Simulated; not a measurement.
## Al2O3 (R-3c):V_O, thermodynamic levels from a 80-atom cell

Charge states of V_O in Al2O3 (R-3c), set against the band edges. Model: a cell of 80 host atoms with 1 O taken out.

Main program and level: unnamed code; place-levels on PBEsol runs: charge-transition levels and formation energies with image-charge correction and potential alignment at the atomic sites; PAW set soft_1.

Experimental background.

“Multi-petahertz electron interference in Cr:Al2O3 solid-state material” (2018, pmc:5906618) quotes from earlier work for Al2O3, alpha (corundum) (high-purity reference sample): band gap (optical band gap of host from absorption) 8.7 eV [literature value quoted for a high-purity sample; optical absorption edge, temperature …].

This is a report of a sequence of runs, with most program output left out.

**1. Set-up**

The cell holds 79 atoms: 32 Al and 47 O. Its edges and angles: a = 10.278 Å, b = 10.278 Å, c = 10.278 Å, α = 55.3°, β = 55.3°, γ = 55.3°. It derives from Al2O3 (space group R-3c). Nearest the centre at fractional (0.625, 0.278, 0.472): Al2 at 1.86 Å, Al41 at 1.86 Å, Al52 at 1.97 Å, Al53 at 1.97 Å, O16 at 2.53 Å, O79 at 2.53 Å, O18 at 2.62 Å, O57 at 2.62 Å.

Screening for the image-charge correction: ε∞ = (3.29, 3.29, 3.26), ε0 = (9.66, 9.66, 11.75), from a response run on this crystal (DFPT, PBEsol) at that run's own cell.

The cell's shortest repeat is 9.5 Å.

**2. The runs of each charge state**

Levels follow from differences of total energies between charge states, each relaxed by itself.

Each atom starts 0.05 Å or so off its site in a random direction: a symmetric start keeps its symmetry, and would miss off-centre moves and Jahn–Teller distortions. Forces are taken at one point at (¼, ¼, ¼). The cell holds 1 electron more than the neutral one, with a uniform background that keeps it neutral on the whole. The electron count is odd, so at least one spin is unpaired; this run locks the moment at 1 μB.

The sampling was tested on the host first: at the k-points planned (1x1x1 shifted 0.25 0.25 0.25) its energy lies 0.004 eV an atom from the dense-mesh value, under the bound of 0.02 eV set for this test; that bounds the host's error, not the defect's.

One of the inputs; charge, spin and start change from state to state.

qm1_M1.relax/input.yaml reads:

```yaml
crystal:
  lattice:
    - [2.38665266, 1.37793456, 4.33762254]
    - [-2.38665266, 1.37793456, 4.33762254]
    - [0.0, -2.75586912, 4.33762254]
  atoms:
    - { symbol: Al, position: [0.6479532, 0.6479532, 0.6479532] }
    - { symbol: Al, position: [0.8520468, 0.8520468, 0.8520468] }
    - { symbol: Al, position: [0.1479532, 0.1479532, 0.1479532] }
    - { symbol: Al, position: [0.3520468, 0.3520468, 0.3520468] }
    - { symbol: O, position: [0.44416831, 0.05583169, 0.75] }
    - { symbol: O, position: [0.94416831, 0.25, 0.55583169] }
    - { symbol: O, position: [0.05583169, 0.75, 0.44416831] }
    - { symbol: O, position: [0.75, 0.44416831, 0.05583169] }
    - { symbol: O, position: [0.25, 0.55583169, 0.94416831] }
    - { symbol: O, position: [0.55583169, 0.94416831, 0.25] }
  supercell: [2, 2, 2]
  defects: [{ vacancy: 48 }]
total_charge: -1
basis:
  ecutwfc: 420
  xc_grid: 2
hamiltonian:
  xc: pbesol
  pseudopotentials: { kind: paw, paw: { folder: soft_1 }, xc_functional: pbe }
kpoints:
  mp_grid: { grid: [1, 1, 1], shift: [0.25, 0.25, 0.25] }
magnetization:
  spin_polarized: true
  initial_magnetization: 1
  spin_locking: { lock_magnetization: hard }
scf:
  occupations: { method: fixed }
  max_iter: 100
output:
  forces: true
  charged_corrections: { epsilon: [3.29, 3.29, 3.26], static_epsilon: [9.66, 9.66, 11.75] }
relax:
  f_tol: 0.02
  max_steps: 80
  random_displacement: { amplitude: 0.05, seed: 6125 }
checkpoint:
  write: "../qm1_M1.relax.run"
  compress: false
  write_wavefunctions: true
  write_every: 100000
```

On the command line:

```console
dft run input.yaml --threads 4 --pin off --max-ram 7536MiB --backend cpu --events-out ev --progress --plain --runs-dir out
```

Defect states can disperse in a cell of this size, so the energy is taken again at a 2×2×2 shifted mesh, on the relaxed structure.

The run of this state that the levels use, under PBEsol:

qm1_M1.point/input.yaml reads:

```yaml
crystal:
  checkpoint: "../qm1_M1.relax.run"
  host: checkpoint
total_charge: -1
basis:
  ecutwfc: 420
  xc_grid: 2
hamiltonian:
  xc: pbesol
  pseudopotentials: { kind: paw, paw: { folder: soft_1 }, xc_functional: pbe }
kpoints:
  mp_grid: { grid: [2, 2, 2], shift: [0.5, 0.5, 0.5] }
magnetization:
  spin_polarized: true
  initial_magnetization: 1
  spin_locking: { lock_magnetization: hard }
scf:
  occupations: { method: fermi_dirac, width: 0.01 }
  max_iter: 100
output:
  forces: true
  eigenvalues: true
  charged_corrections:
    epsilon: [3.29, 3.29, 3.26]
    static_epsilon: [9.66, 9.66, 11.75]
    defect_position: [0.625, 0.277916, 0.472084]
  eigenstates: { localisation: true }
  populations: true
  efg: {}
checkpoint:
  read: "../qm1_M1.relax.run"
  write: "../qm1_M1.point.run"
  compress: false
  write_wavefunctions: false
  write_every: 100000
```

Relaxations under PBEsol at one point at (¼, ¼, ¼); times on 4 threads of Arm Neoverse V1, shared host:

```
charge  moment (μB)  occupations    outcome  steps  largest displacement against the far atoms (Å)  time
    −1            1        fixed  converged      5                                            0.11  81 s
     0            0        fixed  converged      5                                            0.10  41 s
    +1            1        fixed  converged      5                                            0.11  87 s
    +2            0        fixed  converged      6                                            0.29  49 s
```

Single points under PBEsol at a 2×2×2 shifted mesh; times on 4 threads of Arm Neoverse V1, shared host:

```
charge  moment (μB)  occupations    outcome     time
    −1            1  fermi-dirac  converged  2.4 min
     0            0  fermi-dirac  converged     64 s
    +1            1  fermi-dirac  converged  2.5 min
    +2            0  fermi-dirac  converged     61 s
```

Distances (Å) from the ideal centre to the nearest atoms after relaxation with PBEsol:

```
charge  moment (μB)       1.       2.       3.       4.      5.      6.
    −1            1  Al 1.75  Al 1.76  Al 1.97  Al 1.98  O 2.51  O 2.51
     0            0  Al 1.76  Al 1.77  Al 1.98  Al 1.99  O 2.50  O 2.51
    +1            1  Al 1.97  Al 1.98  Al 2.07  Al 2.08  O 2.46  O 2.47
    +2            0  Al 2.14  Al 2.15  Al 2.16  Al 2.16  O 2.42  O 2.43
```

**3. Placing the levels, PBEsol**

A charged cell interacts with its images and the background, and its potential has another zero than the host's. place-levels removes the first by a point-charge model, screened by the static dielectric constant since the ions have relaxed around the charge, and the second by comparing potentials at atoms far from the defect.

The host is a run of the defect-free crystal in the same cutoffs, grids and k-points, so that basis and sampling errors cancel in part in the differences. The host is run in a cell of 10 atoms on a matching mesh. Its band edges are searched through the zone by a band path, so the gap is smaller than, or equal to, that on the mesh. Chemical potentials are energies per atom of O (O2 molecule), run with the same functional and cutoff.

levels.point.yaml reads:

```yaml
host:
  run: host.point.run
states: [qm1_M1.point.run, q0.point.run, qp1_M1.point.run, qp2.point.run]
geometry_from:
  qm1_M1.point.run: qm1_M1.relax.run
  q0.point.run: q0.relax.run
  qp1_M1.point.run: qp1_M1.relax.run
  qp2.point.run: qp2.relax.run
  host.point.run: host.relax.run
chemical_potentials:
  O:
    energy: -558.291301
    dataset: <sha256 of the dataset>
epsilon: [3.29, 3.29, 3.26]
static_epsilon: [9.66, 9.66, 11.75]
vertical:
  - { from: qm1_M1.point.run, to: qm1_M1.point_neutral.run }
  - { from: qp1_M1.point.run, to: qp1_M1.point_neutral.run }
  - { from: qp2.point.run, to: qp2.point_neutral.run }
```

On the command line:

```console
dft place-levels levels.point.yaml -- --threads 4 --pin off --max-ram 7536MiB
```

Wall time 0.45 s (4 threads of Arm Neoverse V1, shared host).

Under PBEsol the gap is 6.04 eV, (+2/+1) 2.34, (+1/0) 2.81, (0/−1) 6.04 (with band filling) eV.

Levels between the charges placed, in eV above the valence top:

```
        gap (eV)  (+2/+1)  (+1/0)  (0/−1)
PBEsol      6.04     2.34    2.81    6.04
```

Corrections by state:

```
charge  moment (μB)  image terms and alignment (eV)  band filling (eV)                                ε used  over the lowest of its charge, as the program ranks them, band filling apart (eV)
    +2          0.0                           0.604                  -  principal values (9.66, 9.66, 11.75)                                                                              0.000
    +1          1.0                           0.090                  -  principal values (9.66, 9.66, 11.75)                                                                              0.000
     0          0.0                           0.000                  -                                     -                                                                              0.000
    −1          1.0                           0.312             -0.881  principal values (9.66, 9.66, 11.75)                                                                              0.000
```

The charged structures listed were also run neutral, and place-levels reads from each pair, by the potential or the spins, how wide the charge is by which they differ; that can be the carrier of either run.

```
charge  rms radius (Å)  spread where it is widest against the cell (Å)  wide from (Å)  reading
    +2             1.9                                            1.11           1.36   narrow
    +1             1.5                                            0.92           1.36   narrow
    −1             3.7                                            2.28           1.36     wide
```

The neutral runs of these pairs need not share the spin of the lowest neutral state, and very wide values only mean spread over the cell.

From the program's caveats on the states, each cut to its opening words:

- charge +2: it parts from the run that its charge is read beside by 2 carriers, of which the mean alone is read, by its potential at epsilon [3.29, 3.29, 3.26], taken for [...]
- charge +2: its displacements don't fall off away from the defect: farther atoms stand 0.016 Å off the host's places
- charge −1 (1 μB): it parts from the run at its places by a charge that spreads by about 2.3 Å along one vector (1.4 Å or more is wide), by its potential at epsilon [3.29, 3.29, [...]
- charge −1 (1 μB): a band-filling correction moves a carrier to the host's band edge, which changes its energy by -0.881 eV
- charge −1 (1 μB): the host's ions (past the first shell or, of a walk that freed a part, those that it held) aren't shown at rest: they stand up to 0.027 Å off their sites, 0.08 [...]
- charge −1 (1 μB): its moments are held at its close (magnetization.spin_locking), by a field of 0.202 eV a Bohr magneton, and its energy and levels are of the state that this [...]

Chemical potentials of the elements' reference phases, run alike. Formation energy by charge state (elemental references; gap 6.04 eV):

```
charge  at valence top (eV)  at conduction bottom (eV)  correction included (eV)
    +2                 1.77                      13.85                      0.60
    +1                 4.12                      10.16                      0.09
     0                 6.92                       6.92                      0.00
    −1                12.96                       6.92                     -0.57
```

```csv
Fermi level (eV),lowest formation energy (eV)
0.00,1.77
0.55,2.87
1.10,3.97
1.65,5.06
2.19,6.16
2.74,6.86
3.30,6.92
3.84,6.92
4.39,6.92
4.94,6.92
5.49,6.92
6.04,6.92
```

**4. Effect of the sampling**

The relaxations' own energies give the levels at their sampling, for comparison.

levels.relax_mesh.yaml reads:

```yaml
host:
  run: host.relax.run
states: [qm1_M1.relax.run, q0.relax.run, qp1_M1.relax.run, qp2.relax.run]
chemical_potentials:
  O:
    energy: -558.291301
    dataset: <sha256 of the dataset>
```

On the command line:

```console
dft place-levels levels.relax_mesh.yaml -- --threads 4 --pin off --max-ram 7536MiB
```

Wall time 0.13 s (4 threads).

Levels between neighbouring charges, in eV above the valence top:

```
                        gap (eV)  (+2/+1)  (+1/0)  (0/−1)
one point at (¼, ¼, ¼)      6.04     2.27    2.74    6.07
  a 2×2×2 shifted mesh      6.04     2.34    2.81    6.04
```

Going from one point at (¼, ¼, ¼) to a 2×2×2 shifted mesh moves the levels that carry no band-filling term by up to 0.07 eV and formation energies against the elements by up to 0.12 eV; band-filling terms, which differ between samplings, are in these energies.

**5. Placing the levels, r2SCAN**

r2SCAN on the same structure is run to see how far the result rests on the functional, though not on the errors that semilocal functionals share; the sampling changes too, to one point at (¼, ¼, ¼), so differences hold both changes.

qm1_M1.r2scan/input.yaml reads:

```yaml
crystal:
  checkpoint: "../qm1_M1.relax.run"
  host: checkpoint
total_charge: -1
basis:
  ecutwfc: 500
  xc_grid: 2
hamiltonian:
  xc: r2scan
  pseudopotentials: { kind: paw, paw: { folder: soft_1 } }
kpoints:
  mp_grid: { grid: [1, 1, 1], shift: [0.25, 0.25, 0.25] }
magnetization:
  spin_polarized: true
  initial_magnetization: 1
  spin_locking: { lock_magnetization: hard }
scf:
  occupations: { method: fermi_dirac, width: 0.01 }
  max_iter: 100
output:
  forces: true
  eigenvalues: true
  charged_corrections:
    epsilon: [3.29, 3.29, 3.26]
    static_epsilon: [9.66, 9.66, 11.75]
    defect_position: [0.625, 0.277916, 0.472084]
checkpoint:
  write: "../qm1_M1.r2scan.run"
  compress: false
  write_wavefunctions: false
  write_every: 100000
```

Elapsed: 74 s, on 4 threads; peak memory 2.7 GiB; 4.8 min of CPU time.

levels.r2scan.yaml reads:

```yaml
host:
  run: host.r2scan.run
  levels_from: { run: edges.r2scan.run }
states: [qm1_M1.r2scan.run, q0.r2scan.run, qp1_M1.r2scan.run, qp2.r2scan.run]
geometry_from:
  qm1_M1.r2scan.run: qm1_M1.relax.run
  q0.r2scan.run: q0.relax.run
  qp1_M1.r2scan.run: qp1_M1.relax.run
  qp2.r2scan.run: qp2.relax.run
  host.r2scan.run: host.relax.run
chemical_potentials:
  O:
    energy: -565.989614
    dataset: <sha256 of the dataset>
```

On the command line:

```console
dft place-levels levels.r2scan.yaml -- --threads 4 --pin off --max-ram 7536MiB
```

Elapsed: 0.28 s, on 4 threads.

Under r2SCAN the gap is 7.03 eV, (+2/+1) 2.55, (+1/0) 3.28, (0/−1) 7.07 (outside the gap) (with band filling) eV.

**6. Side by side**

Levels between neighbouring charges, in eV above each run's own valence top:

```
                                        gap (eV)  (+2/+1)  (+1/0)  (0/−1)  CPU time a state at this stage (restarts are quicker than cold starts)
            PBEsol, 2×2×2 shifted mesh      6.04     2.34    2.81    6.04                                                                 6.7 min
r2SCAN on PBEsol structures, (¼, ¼, ¼)      7.03     2.55    3.28    7.07                                                                   3 min
```

**7. Outcome**

| Quantity | Value |
| --- | --- |
| gap of the host | 6.04 eV (PBEsol) |
| level (plus 2/plus 1) | 2.34 eV above the valence top |
| level (plus 1/0) | 2.81 eV above the valence top |
| level (0/minus 1) | 6.04 eV above the valence top, at the conduction bottom (6.92 eV above the valence top without the band-filling term) |
| lowest of the charges placed, just above the valence top (0.02 eV) | +2 |
| lowest of the charges placed, just below the conduction bottom (0.02 eV) | 0 |
| lowest formation energy at mid-gap of the charges run, elemental references | 6.92 eV |

What this shows: Of the charges placed (−1, 0, +1 and +2), the lowest changes at 2.34 eV (+2/+1) and 2.81 eV (+1/0) above the valence top, in a gap of 6.04 eV. Charges above +2 were not placed, so these runs say nothing of levels that involve them. States placed: +2 at 0 μB; +1 at 1 μB; 0 at 0 μB; −1 at 1 μB. Other spin states or structures, where not listed, weren't placed. The program finds carriers beyond a band edge of the host and adds a band-filling term at charge −1 (-0.88 eV); steps to such a charge show no bound level, and a defect level inside a band would be read the same way. Going from one point at (¼, ¼, ¼) to a 2×2×2 shifted mesh moves the levels that carry no band-filling term by up to 0.07 eV and formation energies against the elements by up to 0.12 eV; band-filling terms, which differ between samplings, are in these energies. Limits: PBEsol makes the gap too small and tends to spread out bound carriers; where a gas molecule sets a chemical potential or the host's formation energy, its binding is uncorrected; force components of up to 0.48 eV/Å remain in a run at the final settings.

Calculation against experiment:

| quantity | measured | PBEsol | r2SCAN |
| --- | --- | --- | --- |
| band gap (least gap of the host; the measured gap is an optical one, which needn't be the least gap) (eV) | 8.7 | 6.04 (-2.66 eV) | 7.03 (-1.67 eV) |

Measured values from pmc:5906618 (2018).

Verdict: For the band gap, of the levels listed nearest comes r2SCAN (-1.67 eV, a clear miss) and farthest PBEsol (-2.66 eV, a clear miss). Local and semilocal functionals usually give gaps below the measured ones. An optical gap can lie under the band gap by the exciton's binding. Zero-point and thermal motion shift the measured gap.

[Logs are printed without paths, hosts, clocks, repeated set-up lines and the standing remarks that a program may print on its own settings, such as how far it seeks lower states.]

[Hosts, paths, dates, database ids (printed as entryN), source tags and the programs' standing remarks are cut or masked in the printed files.]

[Where a table of states has a column of steps, it counts the stored structures, which are thinned; the runs took as many ionic steps or more.]

[A defect's name tells the site on which it was built; relaxed atoms can leave that site.]

[For some hosts the program warned that the k-mesh of the response run may be too coarse for force constants and the static dielectric constant; such warnings are not shown here.]
